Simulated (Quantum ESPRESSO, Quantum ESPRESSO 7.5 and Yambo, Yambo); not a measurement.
**KF (Pm-3m): G0W0 with Yambo, start to end**

Wanted: ground state, empty states, screening and self-energy for KF (Pm-3m).

Main program and level: Quantum ESPRESSO 7.5 and Yambo 5.3.0; LDA and many-body steps on it, plane waves.

## Step 1: The structure

It takes space group Pm-3m (No. 221, cubic). Conventional cell: a = 3.259 Å, b = 3.259 Å, c = 3.259 Å, α = 90.00°, β = 90.00°, γ = 90.00°. Nearest to K lie 8 F at 2.82 Å. Nearest to F lie 8 K at 2.82 Å. Farther neighbours and most contacts between anions are not listed.

The cell and positions are those that the Materials Project relaxed with its own functionals (PBE, PBE+U or r2SCAN), kept fixed. This is not the form that KF usually takes at ambient conditions.

## Step 2: Ground state

This step: Quantum ESPRESSO 7.5; DFT, LDA, plane waves, norm-conserving pseudopotentials.

The ground-state density comes first.

File pw.in:

```
&control
  calculation = 'scf'
  prefix = 'x'
  outdir = 'o'
  pseudo_dir = 'pseudo'
/
&system
  ibrav = 0
  nat = 2
  ntyp = 2
  ecutwfc = 72.0
  nbnd = 13
  force_symmorphic = .true.
/
&electrons
  conv_thr = 1e-10
  electron_maxstep = 80
  mixing_beta = 0.5
/
ATOMIC_SPECIES
  K 39.098 K.upf
  F 18.998 F.upf
CELL_PARAMETERS angstrom
  3.2589550000 0.0000000000 0.0000000000
  0.0000000000 3.2589550000 0.0000000000
  0.0000000000 0.0000000000 3.2589550000
ATOMIC_POSITIONS crystal
  K 0.0000000000 0.0000000000 0.0000000000
  F 0.5000000000 0.5000000000 0.5000000000
K_POINTS automatic
  6 6 6 0 0 0
```

Command:

```sh
$ OMP_NUM_THREADS=1 mpirun -n 4 pw.x -nk 4 -in pw.in > pw.out
```

What it wrote:

```text
Program PWSCF v.7.5 starts

     This program is part of the open-source Quantum ESPRESSO suite
     for quantum simulation of materials; please cite
         "P. Giannozzi et al., J. Phys.:Condens. Matter 21 395502 (2009);
         "P. Giannozzi et al., J. Phys.:Condens. Matter 29 465901 (2017);
         "P. Giannozzi et al., J. Chem. Phys. 152 154105 (2020);
     in publications or presentations arising from this work. More details at
     Message from routine setup:
     using ibrav=0 with symmetry is DISCOURAGED, use correct ibrav instead

     G-vector sticks info

     bravais-lattice index     =            0
     lattice parameter (alat)  =       6.1585  a.u.
     unit-cell volume          =     233.5779 (a.u.)^3
     number of atoms/cell      =            2
     number of atomic types    =            2
     number of electrons       =        16.00
     number of Kohn-Sham states=           13
     kinetic-energy cutoff     =      72.0000  Ry
     charge density cutoff     =     288.0000  Ry
     scf convergence threshold =      1.0E-10
     mixing beta               =       0.5000
     number of iterations used =            8  plain     mixing
     Exchange-correlation= SLA  PW   NOGX NOGC
                           (   1   4   0   0   0   0   0)

     celldm(1)=   6.158532  celldm(2)=   0.000000  celldm(3)=   0.000000
     celldm(4)=   0.000000  celldm(5)=   0.000000  celldm(6)=   0.000000

     crystal axes: (cart. coord. in units of alat)
               a(1) = (   1.000000   0.000000   0.000000 )
               a(2) = (   0.000000   1.000000   0.000000 )
               a(3) = (   0.000000   0.000000   1.000000 )

     reciprocal axes: (cart. coord. in units 2 pi/alat)
               b(1) = (  1.000000  0.000000  0.000000 )
               b(2) = (  0.000000  1.000000  0.000000 )
               b(3) = (  0.000000  0.000000  1.000000 )
     Pseudo is Norm-conserving + core correction, Zval =  9.0
     Generated using ONCVPSP code by D. R. Hamann
     Using radial grid of 2170 points,  6 beta functions with:
     Pseudo is Norm-conserving + core correction, Zval =  7.0
     Generated using ONCVPSP code by D. R. Hamann
     Using radial grid of  824 points,  5 beta functions with:
     K                 9.00    39.09800     K ( 1.00)
     F                 7.00    18.99800     F ( 1.00)

     48 Sym. Ops., with inversion, found

   Cartesian axes

     site n.     atom                  positions (alat units)
         1        K      tau(   1) = (   0.0000000   0.0000000   0.0000000  )
         2        F      tau(   2) = (   0.5000000   0.5000000   0.5000000  )

     number of k points=    20
                       cart. coord. in units 2pi/alat
        k(    1) = (   0.0000000   0.0000000   0.0000000), wk =   0.0092593
        k(    2) = (   0.0000000   0.0000000   0.1666667), wk =   0.0555556
        k(    3) = (   0.0000000   0.0000000   0.3333333), wk =   0.0555556
        k(    4) = (   0.0000000   0.0000000  -0.5000000), wk =   0.0277778
        k(    5) = (   0.0000000   0.1666667   0.1666667), wk =   0.1111111
        k(    6) = (   0.0000000   0.1666667   0.3333333), wk =   0.2222222
        k(    7) = (   0.0000000   0.1666667  -0.5000000), wk =   0.1111111
        k(    8) = (   0.0000000   0.3333333   0.3333333), wk =   0.1111111
        k(    9) = (   0.0000000   0.3333333  -0.5000000), wk =   0.1111111
        k(   10) = (   0.0000000  -0.5000000  -0.5000000), wk =   0.0277778
     [... 8 further rows ...]
        k(   19) = (   0.3333333  -0.5000000  -0.5000000), wk =   0.0555556
        k(   20) = (  -0.5000000  -0.5000000  -0.5000000), wk =   0.0092593

     Dense  grid:    19309 G-vectors     FFT dimensions: (  36,  36,  36)

     Initial potential from superposition of free atoms

     starting charge      15.9839, renormalised to      16.0000
     Starting wfcs are    9 randomized atomic wfcs +    4 random wfcs

     per-process dynamical memory:    16.7 Mb

     Self-consistent Calculation

     iteration #  1     ecut=    72.00 Ry     beta= 0.50

     total energy              =    -109.14231716 Ry
     estimated scf accuracy    <       0.23189422 Ry

     iteration #  2     ecut=    72.00 Ry     beta= 0.50

     total energy              =    -109.20652420 Ry
     estimated scf accuracy    <       0.06017026 Ry

     iteration #  3     ecut=    72.00 Ry     beta= 0.50

     total energy              =    -109.21584522 Ry
     estimated scf accuracy    <       0.00306722 Ry

     iteration #  4     ecut=    72.00 Ry     beta= 0.50

     total energy              =    -109.21613792 Ry
     estimated scf accuracy    <       0.00008816 Ry

     iteration #  5     ecut=    72.00 Ry     beta= 0.50

     total energy              =    -109.21616223 Ry
     estimated scf accuracy    <       0.00001328 Ry

     iteration #  6     ecut=    72.00 Ry     beta= 0.50

     total energy              =    -109.21616405 Ry
     estimated scf accuracy    <       0.00000502 Ry

     iteration #  7     ecut=    72.00 Ry     beta= 0.50

     total energy              =    -109.21616483 Ry
     estimated scf accuracy    <          2.0E-09 Ry

     iteration #  8     ecut=    72.00 Ry     beta= 0.50

     total energy              =    -109.21616484 Ry
     estimated scf accuracy    <          2.9E-09 Ry

     iteration #  9     ecut=    72.00 Ry     beta= 0.50

     total energy              =    -109.21616484 Ry
     estimated scf accuracy    <          8.4E-10 Ry

     iteration # 10     ecut=    72.00 Ry     beta= 0.50

     End of self-consistent calculation

          k = 0.0000 0.0000 0.0000 (  2469 PWs)   bands (ev):

   -24.2344 -16.1375  -7.4399  -7.4399  -7.4399   2.2509   2.2509   2.2509
     8.2383  10.4159  10.4159  16.0039  16.0039

          k = 0.0000 0.0000 0.1667 (  2425 PWs)   bands (ev):

   -24.2014 -16.1452  -7.6296  -7.4106  -7.4106   1.8952   2.2232   2.2232
     8.9577  10.6320  11.0220  15.5733  15.5734

          k = 0.0000 0.0000 0.3333 (  2420 PWs)   bands (ev):

   -24.1341 -16.1634  -7.9825  -7.3513  -7.3513   1.2939   2.1643   2.1643
    10.4806  11.1416  12.2875  14.8854  14.8855

          k = 0.0000 0.0000-0.5000 (  2392 PWs)   bands (ev):

     [... further k-points ...]

     highest occupied, lowest unoccupied level (ev):     2.3015    8.2383

!    total energy              =    -109.21616484 Ry
     estimated scf accuracy    <          1.6E-11 Ry

     The total energy is the sum of the following terms:
     one-electron contribution =     -34.80476225 Ry
     hartree contribution      =      25.19069562 Ry
     xc contribution           =     -23.30265318 Ry
     ewald contribution        =     -76.29944504 Ry

     convergence has been achieved in  10 iterations

     XML data file, charge density, pseudopotentials, collected wavefunctions

=------------------------------------------------------------------------------=
   JOB DONE.
=------------------------------------------------------------------------------=
```

It took 3.3 s on 4 MPI ranks of Arm Neoverse V1, shared host; peak memory 0.21 GiB.

This step gave:

- total energy: -1485.9616 eV
- gap: 5.937 eV
- k of the valence top: 0, -0.5, -0.5
- k of the conduction bottom: 0, 0, 0
- least direct gap: 5.987 eV

The gap is indirect, with the least direct gap 0.05 eV higher.

## Step 3: Bands along the symmetry lines

The cheap functional maps the bands first; the places of the edges decide which points the dearer methods must see.

File pw.in:

```
&control
  calculation = 'bands'
  prefix = 'x'
  outdir = 'o'
  pseudo_dir = 'pseudo'
/
&system
  ibrav = 0
  nat = 2
  ntyp = 2
  ecutwfc = 72.0
  nbnd = 14
  force_symmorphic = .true.
/
&electrons
  conv_thr = 1e-9
  electron_maxstep = 80
  diago_full_acc = .true.
  diago_thr_init = 5e-6
/
ATOMIC_SPECIES
  K 39.098 K.upf
  F 18.998 F.upf
CELL_PARAMETERS angstrom
  3.2589550000 0.0000000000 0.0000000000
  0.0000000000 3.2589550000 0.0000000000
  0.0000000000 0.0000000000 3.2589550000
ATOMIC_POSITIONS crystal
  K 0.0000000000 0.0000000000 0.0000000000
  F 0.5000000000 0.5000000000 0.5000000000
K_POINTS crystal
  50
  0.00000000 0.00000000 0.00000000 1
  0.00000000 0.06250000 0.00000000 1
  0.00000000 0.12500000 0.00000000 1
  0.00000000 0.18750000 0.00000000 1
  0.00000000 0.25000000 0.00000000 1
  0.00000000 0.31250000 0.00000000 1
  0.00000000 0.37500000 0.00000000 1
  0.00000000 0.43750000 0.00000000 1
  0.00000000 0.50000000 0.00000000 1
  0.06250000 0.50000000 0.00000000 1
  0.12500000 0.50000000 0.00000000 1
  0.18750000 0.50000000 0.00000000 1
  0.25000000 0.50000000 0.00000000 1
  0.31250000 0.50000000 0.00000000 1
  0.37500000 0.50000000 0.00000000 1
  0.43750000 0.50000000 0.00000000 1
  0.50000000 0.50000000 0.00000000 1
  0.43750000 0.43750000 0.00000000 1
  0.37500000 0.37500000 0.00000000 1
  0.31250000 0.31250000 0.00000000 1
  0.25000000 0.25000000 0.00000000 1
  0.18750000 0.18750000 0.00000000 1
  0.12500000 0.12500000 0.00000000 1
  0.06250000 0.06250000 0.00000000 1
  0.00000000 0.00000000 0.00000000 1
  0.06250000 0.06250000 0.06250000 1
  0.12500000 0.12500000 0.12500000 1
  0.18750000 0.18750000 0.18750000 1
  0.25000000 0.25000000 0.25000000 1
  0.31250000 0.31250000 0.31250000 1
  0.37500000 0.37500000 0.37500000 1
  0.43750000 0.43750000 0.43750000 1
  0.50000000 0.50000000 0.50000000 1
  0.43750000 0.50000000 0.43750000 1
  0.37500000 0.50000000 0.37500000 1
  0.31250000 0.50000000 0.31250000 1
  0.25000000 0.50000000 0.25000000 1
  0.18750000 0.50000000 0.18750000 1
  0.12500000 0.50000000 0.12500000 1
  0.06250000 0.50000000 0.06250000 1
  0.00000000 0.50000000 0.00000000 1
  0.50000000 0.50000000 0.50000000 1
  0.50000000 0.50000000 0.43750000 1
  0.50000000 0.50000000 0.37500000 1
  0.50000000 0.50000000 0.31250000 1
  0.50000000 0.50000000 0.25000000 1
  0.50000000 0.50000000 0.18750000 1
  0.50000000 0.50000000 0.12500000 1
  0.50000000 0.50000000 0.06250000 1
  0.50000000 0.50000000 0.00000000 1
```

What it wrote:

```text
[banner, memory and clock lines left out]
Program PWSCF v.7.5 starts

     Atomic positions and unit cell read from directory:
     o/x.save/

     Message from routine setup:
     using ibrav=0 with symmetry is DISCOURAGED, use correct ibrav instead

     G-vector sticks info

     bravais-lattice index     =            0
     lattice parameter (alat)  =       6.1585  a.u.
     unit-cell volume          =     233.5779 (a.u.)^3
     number of atoms/cell      =            2
     number of atomic types    =            2
     number of electrons       =        16.00
     number of Kohn-Sham states=           14
     kinetic-energy cutoff     =      72.0000  Ry
     charge density cutoff     =     288.0000  Ry
     Exchange-correlation= SLA  PW   NOGX NOGC
                           (   1   4   0   0   0   0   0)

     celldm(1)=   6.158532  celldm(2)=   0.000000  celldm(3)=   0.000000
     celldm(4)=   0.000000  celldm(5)=   0.000000  celldm(6)=   0.000000

     crystal axes: (cart. coord. in units of alat)
               a(1) = (   1.000000   0.000000   0.000000 )
               a(2) = (   0.000000   1.000000   0.000000 )
               a(3) = (   0.000000   0.000000   1.000000 )

     reciprocal axes: (cart. coord. in units 2 pi/alat)
               b(1) = (  1.000000  0.000000  0.000000 )
               b(2) = (  0.000000  1.000000  0.000000 )
               b(3) = (  0.000000  0.000000  1.000000 )
     Pseudo is Norm-conserving + core correction, Zval =  9.0
     Generated using ONCVPSP code by D. R. Hamann
     Using radial grid of 2170 points,  6 beta functions with:
     Pseudo is Norm-conserving + core correction, Zval =  7.0
     Generated using ONCVPSP code by D. R. Hamann
     Using radial grid of  824 points,  5 beta functions with:
     K                 9.00    39.09800     K ( 1.00)
     F                 7.00    18.99800     F ( 1.00)

     48 Sym. Ops., with inversion, found

   Cartesian axes

     site n.     atom                  positions (alat units)
         1        K      tau(   1) = (   0.0000000   0.0000000   0.0000000  )
         2        F      tau(   2) = (   0.5000000   0.5000000   0.5000000  )

     number of k points=    50
                       cart. coord. in units 2pi/alat
        k(    1) = (   0.0000000   0.0000000   0.0000000), wk =   0.0400000
        k(    2) = (   0.0000000   0.0625000   0.0000000), wk =   0.0400000
        k(    3) = (   0.0000000   0.1250000   0.0000000), wk =   0.0400000
[...]
[... 38 further rows ...]
        k(   49) = (   0.5000000   0.5000000   0.0625000), wk =   0.0400000
        k(   50) = (   0.5000000   0.5000000   0.0000000), wk =   0.0400000

     Dense  grid:    19309 G-vectors     FFT dimensions: (  36,  36,  36)

     The potential is recalculated from file :
     o/x.save/charge-density

     Starting wfcs are    9 randomized atomic wfcs +    5 random wfcs

     Band Structure Calculation

     End of band structure calculation

          k = 0.0000 0.0000 0.0000 (  2469 PWs)   bands (ev):

   -24.2344 -16.1376  -7.4399  -7.4399  -7.4399   2.2508   2.2508   2.2508
     8.2383  10.4159  10.4159  16.0039  16.0039  16.0039

          k = 0.0000 0.0625 0.0000 (  2429 PWs)   bands (ev):

   -24.2294 -16.1387  -7.4694  -7.4354  -7.4354   2.1938   2.2471   2.2471
     8.3480  10.4475  10.5070  15.9331  15.9331  16.0157

          k = 0.0000 0.1250 0.0000 (  2429 PWs)   bands (ev):

   -24.2151 -16.1420  -7.5522  -7.4228  -7.4228   2.0367   2.2349   2.2349
     8.6596  10.5400  10.7686  15.7425  15.7425  16.0497

[...]
k = 0.5000 0.5000 0.0625 (  2408 PWs)   bands (ev):

   -23.9852 -16.0405  -8.2518  -8.2518  -7.2689   1.6628   1.6628   2.2540
    10.6717  11.1919  13.9552  13.9552  16.2269  16.2269

          k = 0.5000 0.5000 0.0000 (  2408 PWs)   bands (ev):

   -23.9890 -16.0436  -8.2596  -8.2596  -7.2359   1.6794   1.6794   2.3015
    10.5938  11.0598  14.0546  14.0546  16.1467  16.1467

     XML data file, pseudopotentials, collected wavefunctions
```

The job ended after 2.9 s (4 MPI ranks; peak memory 0.19 GiB; 11 s of CPU time).

Numbers from this step:

```yaml
gap: 5.937 eV
k_of_the_valence_top: 0.5, 0.5, 0
k_of_the_conduction_bottom: 0, 0, 0
least_direct_gap: 5.987 eV
```

The gap is 5.937 eV, as in the run before at this level.

The electronic bands at the labelled points (eV, zero at the top of the highest filled band; v1 is the highest filled band, c1 the lowest empty one):

```csv
point,v4,v3,v2,v1,c1,c2,c3,c4
Γ,-9.74,-0.05,-0.05,-0.05,5.94,8.11,8.11,13.70
halfway,-9.68,-0.72,-0.11,-0.11,7.39,8.57,9.35,12.91
X,-9.62,-1.27,-0.17,-0.17,9.11,9.15,10.56,12.30
halfway,-9.58,-0.93,-0.41,-0.08,8.96,9.24,10.84,12.03
M,-9.54,-0.62,-0.62,0.00,8.29,8.76,11.75,11.75
halfway,-9.63,-0.72,-0.38,-0.10,8.16,9.20,10.24,11.93
Γ,-9.74,-0.05,-0.05,-0.05,5.94,8.11,8.11,13.70
halfway,-10.05,-0.53,-0.50,-0.50,9.14,10.44,10.44,11.66
R,-10.35,-1.07,-1.07,-1.07,10.28,10.28,10.28,14.77
halfway,-10.00,-0.87,-0.63,-0.34,9.54,10.76,10.82,10.84
X,-9.62,-1.27,-0.17,-0.17,9.11,9.15,10.56,12.30
jump to R,-10.35,-1.07,-1.07,-1.07,10.28,10.28,10.28,14.77
halfway,-9.96,-0.84,-0.84,-0.58,9.29,10.72,10.84,10.84
M,-9.54,-0.62,-0.62,0.00,8.29,8.76,11.75,11.75
```

The electronic bands as a text plot (rows in eV, shown from -8.0 to 11.6 only):

```
   11.2 |           +      +              +       ++++       +++
   10.4 |     ++++++        ++          ++ +++++++++++  ++++++
    9.6 |   ++   ++++      ++++       ++  +++    ++++++++   ++++
    8.7 | ++++++++++++++++++  ++     +  ++               +    +++
    7.9 |++  +         +    ++  +++++ ++
    7.1 |  ++                 ++     +
    6.3 |++                     +++++
    5.5 |
    4.7 |
    3.8 |
    3.0 |
    2.2 |
    1.4 |
    0.6 |
   -0.2 |**********************************       ********   ****
   -1.1 |   **********  ******            **********************
   -1.9 |
   -2.7 |
   -3.5 |
   -4.3 |
   -5.1 |
   -6.0 |
   -6.8 |
   -7.6 |
         Γ      X      M          Γ            R        X|R     M
```

(Continued in part 2 of 3.)

[Paths, hosts, dates, memory and timing lines, banners, echoed tables and standing remarks are left out of the program output.]

[Logs are printed without paths, hosts, clocks, repeated set-up lines and the standing remarks that a program may print on its own settings, such as how far it seeks lower states.]

[Runs of the session that timed out or met a known fault of the program may be left out.]

[Hosts, paths, dates, database ids (printed as entryN), source tags and the programs' standing remarks are cut or masked in the printed files.]
